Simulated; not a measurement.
# C_i (6-fold void) (+1) in a 54-atom cell of C (Fd-3m)

How does the lattice of C (Fd-3m) respond to C_i (6-fold void) at charge +1, and which states lie at the filling edge? The model is a cell of 54 host atoms with 1 C put in.

Method: plane-wave PAW DFT, PBEsol; relaxation and single points of a defect supercell at fixed charge in a uniform background.

**1. Set-up**

The cell holds 55 atoms: 55 C. Its edges and angles: a = 7.539 Å, b = 7.539 Å, c = 7.539 Å, α = 60.0°, β = 60.0°, γ = 60.0°. It derives from C (space group Fd-3m). Nearest the centre at fractional (0.708, 0.208, 0.208): C55 at 0.00 Å, C38 at 1.47 Å, C39 at 1.47 Å, C43 at 1.47 Å, C44 at 1.47 Å, C40 at 1.47 Å, C45 at 1.47 Å, C26 at 2.31 Å. The cell carries charge +1.

As a file:

```xyz
55
Lattice="0.0000 5.3306 5.3306 5.3306 0.0000 5.3306 5.3306 5.3306 0.0000" Properties=species:S:1:pos:R:3 pbc="T T T"
C     0.0000    0.0000    0.0000
C     0.8884    0.8884    0.8884
C     1.7769    1.7769    0.0000
C     2.6653    2.6653    0.8884
C     3.5538    3.5538    0.0000
C     4.4422    4.4422    0.8884
C     1.7769    0.0000    1.7769
C     2.6653    0.8884    2.6653
C     3.5538    1.7769    1.7769
C     4.4422    2.6653    2.6653
C     5.3306    3.5538    1.7769
C     6.2191    4.4422    2.6653
C     3.5538    0.0000    3.5538
C     4.4422    0.8884    4.4422
C     5.3306    1.7769    3.5538
C     6.2191    2.6653    4.4422
C     7.1075    3.5538    3.5538
C     7.9960    4.4422    4.4422
C     0.0000    1.7769    1.7769
C     0.8884    2.6653    2.6653
C     1.7769    3.5538    1.7769
C     2.6653    4.4422    2.6653
C     3.5538    5.3306    1.7769
C     4.4422    6.2191    2.6653
C     1.7769    1.7769    3.5538
C     2.6653    2.6653    4.4422
C     3.5538    3.5538    3.5538
C     4.4422    4.4422    4.4422
C     5.3306    5.3306    3.5538
C     6.2191    6.2191    4.4422
C     3.5538    1.7769    5.3306
C     4.4422    2.6653    6.2191
C     5.3306    3.5538    5.3306
C     6.2191    4.4422    6.2191
C     7.1075    5.3306    5.3306
C     7.9960    6.2191    6.2191
C     0.0000    3.5538    3.5538
C     0.8884    4.4422    4.4422
C     1.7769    5.3306    3.5538
C     2.6653    6.2191    4.4422
C     3.5538    7.1075    3.5538
C     4.4422    7.9960    4.4422
C     1.7769    3.5538    5.3306
C     2.6653    4.4422    6.2191
C     3.5538    5.3306    5.3306
C     4.4422    6.2191    6.2191
C     5.3306    7.1075    5.3306
C     6.2191    7.9960    6.2191
C     3.5538    3.5538    7.1075
C     4.4422    4.4422    7.9960
C     5.3306    5.3306    7.1075
C     6.2191    6.2191    7.9960
C     7.1075    7.1075    7.1075
C     7.9960    7.9960    7.9960
C     2.2211    4.8864    4.8864
```

Known beforehand: the electronic dielectric constant, 5.87, and the static one, 5.87, from a response run on this crystal (DFPT, PBEsol) at that run's own cell.

The cell's shortest repeat is 7.5 Å.

The run is spin-polarised, with the moment locked to 1 μB.

**2. Relaxation, PBEsol**

Each atom starts 0.05 Å or so off its site in a random direction: a symmetric start keeps its symmetry, and would miss off-centre moves and Jahn–Teller distortions. Forces are taken on a 2×2×2 shifted mesh. The cell holds 1 electron fewer than the neutral one, with a uniform background that keeps it neutral on the whole. The electron count is odd, so at least one spin is unpaired; this run locks the moment at 1 μB.

File qp1_M1.relax/input.yaml:

```yaml
crystal:
  lattice:
    - [0.0, 1.77688093, 1.77688093]
    - [1.77688093, 0.0, 1.77688093]
    - [1.77688093, 1.77688093, 0.0]
  atoms:
    - { symbol: C, position: [0.0, 0.0, 0.0] }
    - { symbol: C, position: [0.25, 0.25, 0.25] }
  supercell: [3, 3, 3]
  defects:
    - { interstitial: { symbol: C, position: [0.708333, 0.208333, 0.208333] } }
total_charge: 1
basis:
  ecutwfc: 420
  xc_grid: 2
hamiltonian:
  xc: pbesol
  pseudopotentials: { kind: paw, paw: { folder: soft_1 }, xc_functional: pbe }
kpoints:
  mp_grid: { grid: [2, 2, 2], shift: [0.5, 0.5, 0.5] }
magnetization:
  spin_polarized: true
  initial_magnetization: 1
  spin_locking: { lock_magnetization: hard }
scf:
  occupations: { method: fixed }
  max_iter: 60
output:
  forces: true
  charged_corrections: { epsilon: 5.87, static_epsilon: 5.87 }
relax:
  f_tol: 0.02
  max_steps: 80
  random_displacement: { amplitude: 0.05, seed: 5689 }
checkpoint:
  write: "../qp1_M1.relax.run"
  compress: false
  write_wavefunctions: true
  write_every: 100000
```

Run with:

```bash
dft run input.yaml --threads 4 --pin off --max-ram 15073MiB --backend cpu --events-out ev --progress --plain --runs-dir out
```

Numbers of over 12 decimals in the logs are rounded to 6 here.

The program printed:

```text
[... repeated set-up lines and file paths are left out, and long positions are rounded to six places ...]
Engine: dft, x86_64-unknown-linux-gnu
Pseudopotentials: kind: paw
Pseudopotential: C, paw, valence charge 4, recommended cutoff 420 eV (normal), soft_1/C.paw
Functional definition: PBEsol
  exchange = pbesol_x
  correlation = pbesol_c
Crystal: 55 atoms, lattice volume = 302.948 Å³
Basis set: ecut = 420 eV, 5961 PW (Γ), exchange–correlation on 108×108×108 points (8 copies of the dense FFT grid, shifted against one another)
Bands: 165, of which v1, the nominal top of the filled ones, is band 110 counted from 1 (109 counted from 0)
Symmetry: 1 space group operations
k-points: 4 of 8 (time reversal used)
Non-local potential: C, projectors of the file, l = 0: 2, l = 1: 2, l = 2: 1
PAW form: soft (Blöchl's): semilocal exchange-correlation on the pseudo side does not see the compensation charge
PAW frozen core: C, regenerated for the run's functional, and the local potential with it (the file was generated under x = pbe(κ = 0.804, μ = 0.219515), c = pbe(β = 0.066725))
PAW one-centre angular grid: C, 110 points (default); XC on 64 Gauss nodes
Initial density: superposition of atomic densities (chi_scale 0.1, normalization cell)
Starting moments: Σ|m| = 1 μB on 55 of 55 sites
Initial wavefunctions: pseudopotential atomic-orbital guess
Functional: x = pbesol(κ = 0.804, μ = 0.123457), c = pbesol(β = 0.046)
SCF iter   1: F=—  HF=-13575.378133 eV  |F-HF|=—  |Δ(HF+E_count)|=         —  Δρ=7.06e-2 (↑7.06e-2 ↓7.02e-2)  dr2=4.29e1  dr2_m=8.50e-2  M=1.000 μB ∫|m|=1.000 μB  β_m=0.30  ethr=3.10e-3  ⟨swp⟩=4.8  Hψ=4544  notcnv=0  defer=424
preconditioner: auto → Resta (q_TF=auto, 2.585 Å⁻¹)  ε∞=4.4  [insulator: Δε(μ)=0.295 eV  Ē_g=17.230 eV  n_scr=88 (ndim 8)  ℏωp=31.6 eV  f_vac=0.000  ε∞_Penn≈4.4]
spin=Collinear: Resta preconditioning applied to the charge; magnetization (m = ρ↑ − ρ↓) channel mixes plain (no charge-response kernel on spin).
SCF iter   2: F=—  HF=-13567.610282 eV  |F-HF|=—  |Δ(HF+E_count)|=    7.77e0  Δρ=5.09e-2 (↑5.09e-2 ↓5.09e-2)  dr2=2.26e1  dr2_m=4.00e-2  M=1.000 μB ∫|m|=1.000 μB  β_m=0.65  ethr=3.10e-3  ⟨swp⟩=3.0  Hψ=2280  notcnv=0  defer=424
SCF iter   3: F=—  HF=-13558.880181 eV  |F-HF|=—  |Δ(HF+E_count)|=    8.73e0  Δρ=3.99e-3 (↑3.99e-3 ↓3.90e-3)  dr2=1.01e-1  dr2_m=5.20e-4  M=1.000 μB ∫|m|=1.022 μB  β_m=0.72  ethr=3.10e-3  ⟨swp⟩=3.0  Hψ=1854  notcnv=0  defer=428
SCF iter   4: F=—  HF=-13558.926570 eV  |F-HF|=—  |Δ(HF+E_count)|=   4.64e-2  Δρ=1.57e-3 (↑1.57e-3 ↓1.46e-3)  dr2=1.53e-2  dr2_m=1.76e-4  M=1.000 μB ∫|m|=1.026 μB  β_m=0.82  ethr=4.60e-5  ⟨swp⟩=3.1  Hψ=1932  notcnv=0  defer=428
SCF iter   5: F=—  HF=-13558.936065 eV  |F-HF|=—  |Δ(HF+E_count)|=   9.49e-3  Δρ=3.84e-4 (↑3.84e-4 ↓2.88e-4)  dr2=1.54e-3  dr2_m=3.71e-5  M=1.000 μB ∫|m|=1.028 μB  β_m=0.77  ethr=7.01e-6  ⟨swp⟩=3.0  Hψ=1566  notcnv=0  defer=428
SCF iter   6: F=—  HF=-13558.936023 eV  |F-HF|=—  |Δ(HF+E_count)|=   4.20e-5  Δρ=7.54e-5 (↑7.49e-5 ↓7.54e-5)  dr2=3.90e-5  dr2_m=3.35e-7  M=1.000 μB ∫|m|=1.028 μB  β_m=0.81  ethr=7.01e-7  ⟨swp⟩=2.1  Hψ=1627  notcnv=0  defer=428
SCF iter   7: F=-13558.936051 eV  HF=-13558.936050 eV  |F-HF|=8.36e-7  |Δ(HF+E_count)|=   2.72e-5  Δρ=2.14e-5 (↑2.14e-5 ↓2.07e-5)  dr2=2.62e-6  dr2_m=1.97e-8  M=1.000 μB ∫|m|=1.028 μB  ethr=4.57e-9  ⟨swp⟩=4.0  Hψ=3585  notcnv=0
SCF 1 converged in 7 iterations: F = -13558.936051 eV  dr2 = 2.62e-6
  greatest PAW one-centre occupation: 0.745 electrons in one spin orbital (limit 2), on the C atom at site 54 (counted from 0), in its partial waves of l = 0
relax step   1: F+E_penalty+E_count = -13558.93605089 eV  Δ(F+E_penalty+E_count) = +0.000e0 eV  max|allowed force component| = 9.266e0 eV/Å  Δτ_max = 0.0000 Å  (7 SCF iters, dr2 threshold 1.00e-5 eV, accepted)
[... the SCF cycles and remarks between the steps are left out from here to the last step ...]
relax step   2: F+E_penalty+E_count = -13563.81009006 eV  Δ(F+E_penalty+E_count) = -4.874e0 eV  max|allowed force component| = 5.067e0 eV/Å  Δτ_max = 0.0776 Å  (5 SCF iters, dr2 threshold 1.00e-4 eV, accepted)
relax step   3: F+E_penalty+E_count = -13566.09214235 eV  Δ(F+E_penalty+E_count) = -2.282e0 eV  max|allowed force component| = 4.645e0 eV/Å  Δτ_max = 0.2000 Å  (6 SCF iters, dr2 threshold 1.00e-4 eV, accepted)
relax step   4: F+E_penalty+E_count = -13567.00123513 eV  Δ(F+E_penalty+E_count) = -9.091e-1 eV  max|allowed force component| = 4.642e0 eV/Å  Δτ_max = 0.2000 Å  (7 SCF iters, dr2 threshold 1.00e-4 eV, accepted)
relax step   5: F+E_penalty+E_count = -13568.36470405 eV  Δ(F+E_penalty+E_count) = -1.363e0 eV  max|allowed force component| = 2.768e0 eV/Å  Δτ_max = 0.2000 Å  (7 SCF iters, dr2 threshold 1.00e-4 eV, accepted)
relax step   6: F+E_penalty+E_count = -13569.56963672 eV  Δ(F+E_penalty+E_count) = -1.205e0 eV  max|allowed force component| = 1.359e0 eV/Å  Δτ_max = 0.2000 Å  (9 SCF iters, dr2 threshold 1.00e-4 eV, accepted)
relax step   7: F+E_penalty+E_count = -13569.87773922 eV  Δ(F+E_penalty+E_count) = -3.081e-1 eV  max|allowed force component| = 3.713e-1 eV/Å  Δτ_max = 0.1475 Å  (9 SCF iters, dr2 threshold 1.00e-4 eV, accepted)
relax step   8: F+E_penalty+E_count = -13569.88975328 eV  Δ(F+E_penalty+E_count) = -1.201e-2 eV  max|allowed force component| = 2.249e-1 eV/Å  Δτ_max = 0.0195 Å  (8 SCF iters, dr2 threshold 1.03e-5 eV, accepted)
relax step   9: F+E_penalty+E_count = -13569.88849442 eV  Δ(F+E_penalty+E_count) = +1.259e-3 eV  max|allowed force component| = 2.366e-1 eV/Å  Δτ_max = 0.0129 Å  (6 SCF iters, dr2 threshold 3.77e-6 eV, rejected (line search))
relax step  10: F+E_penalty+E_count = -13569.89287677 eV  Δ(F+E_penalty+E_count) = -3.123e-3 eV  max|allowed force component| = 2.844e-2 eV/Å  Δτ_max = 0.0059 Å  (9 SCF iters, accepted)
relax step  11: F+E_penalty+E_count = -13569.89290938 eV  Δ(F+E_penalty+E_count) = -3.261e-5 eV  max|allowed force component| = 2.738e-2 eV/Å  Δτ_max = 0.0008 Å  (8 SCF iters, accepted)
SCF iter   1: F=—  HF=-13569.893114 eV  |F-HF|=—  |Δ(HF+E_count)|=         —  Δρ=3.60e-5 (↑3.60e-5 ↓3.44e-5)  dr2=1.28e-5  dr2_m=1.13e-7  M=1.000 μB ∫|m|=1.036 μB  β_m=0.30  ethr=6.17e-8  ⟨swp⟩=4.0  Hψ=2384  notcnv=0  defer=401
SCF iter   2: F=—  HF=-13569.892936 eV  |F-HF|=—  |Δ(HF+E_count)|=   1.78e-4  Δρ=2.30e-5 (↑2.30e-5 ↓2.24e-5)  dr2=4.38e-6  dr2_m=4.52e-8  M=1.000 μB ∫|m|=1.036 μB  β_m=0.49  ethr=5.86e-9  ⟨swp⟩=1.0  Hψ=1384  notcnv=0  defer=401
SCF iter   3: F=—  HF=-13569.892935 eV  |F-HF|=—  |Δ(HF+E_count)|=   1.17e-6  Δρ=1.49e-5 (↑1.49e-5 ↓6.81e-6)  dr2=1.14e-6  dr2_m=9.76e-8  M=1.000 μB ∫|m|=1.036 μB  β_m=0.44  ethr=2.00e-9  ⟨swp⟩=2.0  Hψ=1562  notcnv=0  defer=401
iter 4 did not close the SCF: its close was put off for a magnetic moment that had not settled (scf_convergence_deferred on its scf_iter line)
SCF iter   4: F=-13569.892935 eV  HF=-13569.892935 eV  |F-HF|=3.34e-8  |Δ(HF+E_count)|=   1.37e-7  Δρ=3.27e-6 (↑3.27e-6 ↓2.63e-6)  dr2=7.16e-8  dr2_m=4.13e-9  M=1.000 μB ∫|m|=1.036 μB  β_m=0.54  ethr=4.57e-11  ⟨swp⟩=2.4  Hψ=3906  notcnv=0
iter 5 did not close the SCF: its close was put off for a magnetic moment that had not settled (scf_convergence_deferred on its scf_iter line)
SCF iter   5: F=-13569.892935 eV  HF=-13569.892935 eV  |F-HF|=6.25e-9  |Δ(HF+E_count)|=   9.82e-9  Δρ=1.24e-6 (↑1.24e-6 ↓7.38e-7)  dr2=1.13e-8  dr2_m=8.98e-10  M=1.000 μB ∫|m|=1.036 μB  β_m=0.65  ethr=3.27e-11  ⟨swp⟩=1.4  Hψ=3175  notcnv=0
SCF iter   6: F=-13569.892935 eV  HF=-13569.892935 eV  |F-HF|=6.91e-11  |Δ(HF+E_count)|=   1.21e-9  Δρ=2.74e-7 (↑2.74e-7 ↓1.71e-7)  dr2=3.37e-10  dr2_m=5.65e-11  M=1.000 μB ∫|m|=1.036 μB  ethr=5.14e-12  ⟨swp⟩=1.0  Hψ=2959  notcnv=0
SCF 12 converged in 6 iterations: F = -13569.892935 eV  dr2 = 3.37e-10
relax step  12: F+E_penalty+E_count = -13569.89293475 eV  Δ(F+E_penalty+E_count) = -2.537e-5 eV  max|allowed force component| = 7.862e-3 eV/Å  Δτ_max = 0.0003 Å  (6 SCF iters, accepted)
NSCF: frozen V_eff on 4 k-points
the band table was solved once a step of the walk had ended and its energy, with any forces and stress, was formed, with the checks that follow a solve (6929 applications of the Hamiltonian). They found nothing against the state; [...]
SCF converged after 6 iterations
Stability checked in part: among states of this total moment the steps that led to this state did not find it unstable. No probe was made; neither looks for a lower state of another moment (fixed_total_moment; see scf.lower_state_search)
Magnetization: 1.0000 μB (110.0000 up, 109.0000 down)
Absolute magnetization: 1.0371 μB (∫|ρ↑−ρ↓|, with the PAW one-centre terms)
Spin contamination: 0.0061 ħ² per cell (⟨S²⟩ above its minimum at these occupations)
Per-site moments (μB) at R_I (Å): [(0.000116541, 0.632796), (0.000774533, 0.635719), (0.000157041, 0.632621), [... 52 left out ...]
Free energy (F): -13569.892935 eV
Harris-Foulkes:  -13569.892935 eV  (|F-HF|=6.91e-11)
Internal energy: -13569.892935 eV  (E = F + TS)
E sigma→0 (E₀):  -13569.892935 eV
Fermi energy:    15.048640 (↑ 15.048640, ↓ 13.458594) eV
--- Per-component energies (eV) ---
  E_band       = 1012.129550
  E_kinetic    = 4965.961183
  E_local      = -3013.661175  (includes V_loc(G=0)·N_el)
  E_nonlocal   = 1272.193781
  E_hartree    = 725.557680
  E_xc         = -2608.200493
  E_vxc        = -3231.037065  (∫ρ·V_xc dr)
  E_paw        = -5286.767505  (= ΣΔE_a)
  E_vpaw       = -432.443615  (= ΣTr[D̂ρ^β])
  E_aug_tail   = 0.001096  (compensation charges beyond the density's cutoff)
  E_ewald      = -9626.138028
  E_core_change = 1.160527  (= ΣΔE_core)
  E_smearing   = -0.000000  (= −TS)
  E_closure    = -0.000000  (closes the sum)
  E_deformation_potential = 22.212127  (in the stress; not in F)
  Σ components = -13569.892935   (vs F -13569.892935, Δ=0.00e0)
--- Forces (eV/Å), atoms counted from 1 ---
  atom   1  C      0.00005031     0.00016088    -0.00009473
  atom   2  C      0.00058105     0.00014615     0.00046958
  [... 19 atoms left out ...]
  atom  22  C      0.00018234    -0.00005542    -0.00007655
  [... 3 atoms left out ...]
  atom  26  C     -0.00065306     0.00022426     0.00018781
  [... 11 atoms left out ...]
  atom  38  C     -0.00041431    -0.00007784    -0.00013837
  atom  39  C     -0.00060867     0.00005925    -0.00023110
  atom  40  C     -0.00044067    -0.00017123     0.00080439
  [... 2 atoms left out ...]
  atom  43  C      0.00049769     0.00043422    -0.00055844
  atom  44  C     -0.00028205     0.00786189    -0.00184583
  atom  45  C      0.00189065    -0.00073639     0.00027281
  [... 9 atoms left out ...]
  atom  55  C     -0.00075849    -0.00531068    -0.00027000
  max |Σ_I F_I| component: 1.15e-5 eV/Å
--- Charged-cell corrections in eV (Makov–Payne, q = +1.000 e, ε = 5.870) ---
  F (periodic)     = -13569.892935  (uncorrected; the corrections below are reported, never added to it)
  E_corr1          = +0.527473  (monopole, q²α_M/2εL)
  F Makov-Payne    = -13569.365462  (F + E_corr1; no measured alignment; for a localised charge, not one spread in a band: unchecked)
  no potential alignment in this run, which stands beside a crystal: run the host's input off dft write-host-input, and read the two finished runs by dft place-levels (neither reads a slab, a wire or a sheet, whose cell leaves a vacuum)
--- Band table (eV; the first three rows and the last of 8) ---
  k-point 0 ↑: bands = ["-8.1262", "-6.6353", "-5.8437", "-5.5238", [... 157 left out ...] "24.6783", "24.9908", "25.0527", "25.1257"]
  k-point 1 ↑: bands = ["-7.7316", "-7.0741", "-6.4793", "-5.8942", [... 157 left out ...] "24.1084", "24.2285", "24.2528", "24.3057"]
  [... further k-points left out ...]
--- Relaxed structure (12 steps of the walk, 11 accepted, 0 SCFs on fresh bases) ---
  F+E_penalty+E_count = -13569.89293475 eV   max|allowed force component| = 7.862e-3 eV/Å
  atoms:
    - { symbol: C, position: [-0.002100, -0.002566, 0.002602] }
    - { symbol: C, position: [0.080211, 0.084044, 0.084034] }
    [... 19 atoms left out ...]
    - { symbol: C, position: [0.412903, 0.076113, 0.422404] }
    [... 3 atoms left out ...]
    - { symbol: C, position: [0.406516, 0.409248, 0.090259] }
    [... 11 atoms left out ...]
    - { symbol: C, position: [0.747064, 0.067100, 0.090053] }
    - { symbol: C, position: [0.663185, -0.011681, 0.341093] }
    - { symbol: C, position: [0.745978, 0.069696, 0.427922] }
    [... 2 atoms left out ...]
    - { symbol: C, position: [0.651575, 0.308378, 0.010484] }
    - { symbol: C, position: [0.808977, 0.472411, 0.026187] }
    - { symbol: C, position: [0.645466, 0.314554, 0.363319] }
    [... 9 atoms left out ...]
    - { symbol: C, position: [0.689022, 0.352168, 0.146280] }
```

Run time: 94 s. Hardware: 4 threads of Intel Xeon Platinum 8375C at 2.90GHz (Ice Lake), shared host; peak memory 1.6 GiB.

Step by step:

| step | energy less that of the first step (eV) | largest force component (eV/Å) |
| --- | --- | --- |
| 1 | 0.0000 | 9.2655 |
| 2 | -4.8740 | 5.0669 |
| 3 | -7.1561 | 4.6448 |
| 4 | -8.0652 | 4.6420 |
| 5 | -9.4287 | 2.7678 |
| 6 | -10.6336 | 1.3591 |
| 7 | -10.9417 | 0.3713 |
| 8 | -10.9537 | 0.2249 |
| 9 | -10.9524 | 0.2366 |
| 10 | -10.9568 | 0.0284 |
| 11 | -10.9569 | 0.0274 |
| 12 | -10.9569 | 0.0079 |

Relaxation step 9 was tried and not accepted.

The atoms that moved most (Å, from the sites as typed, ahead of the random displacement, the mean shift of all atoms taken out):

| atom | dx | dy | dz | length |
| --- | --- | --- | --- | --- |
| C55 | 0.436 | -0.436 | 0.668 | 0.909 |
| C44 | -0.008 | 0.007 | 0.616 | 0.616 |
| C43 | -0.077 | -0.027 | -0.209 | 0.225 |
| C45 | 0.060 | 0.044 | -0.209 | 0.222 |
| C7 | -0.075 | 0.044 | 0.161 | 0.183 |
| C49 | 0.060 | -0.028 | 0.161 | 0.174 |
| C38 | -0.051 | 0.018 | -0.098 | 0.112 |
| C28 | 0.034 | -0.002 | -0.097 | 0.103 |

The largest force component ends at 0.0079 eV/Å, within the tolerance of 0.02 eV/Å. The energy fell by 10.96 eV, counted from the randomly displaced start.

Neighbours of C55 at the end:

| atom | distance (Å) |
| --- | --- |
| C44 | 1.280 |
| C43 | 1.399 |
| C45 | 1.399 |
| C26 | 2.168 |
| C7 | 2.169 |
| C40 | 2.169 |
| C49 | 2.170 |
| C28 | 2.185 |
| C38 | 2.185 |

Among the bonds that opened: C44–C43 1.54 to 2.17 Å; C44–C45 1.54 to 2.17 Å.

(Part 1 of 2 ends here.)

[Logs are printed without paths, hosts, clocks, repeated set-up lines and the standing remarks that a program may print on its own settings, such as how far it seeks lower states.]

[Hosts, paths, dates, database ids (printed as entryN), source tags and the programs' standing remarks are cut or masked in the printed files.]

[A defect's name tells the site on which it was built; relaxed atoms can leave that site.]

[For some hosts the program warned that the k-mesh of the response run may be too coarse for force constants and the static dielectric constant; such warnings are not shown here.]
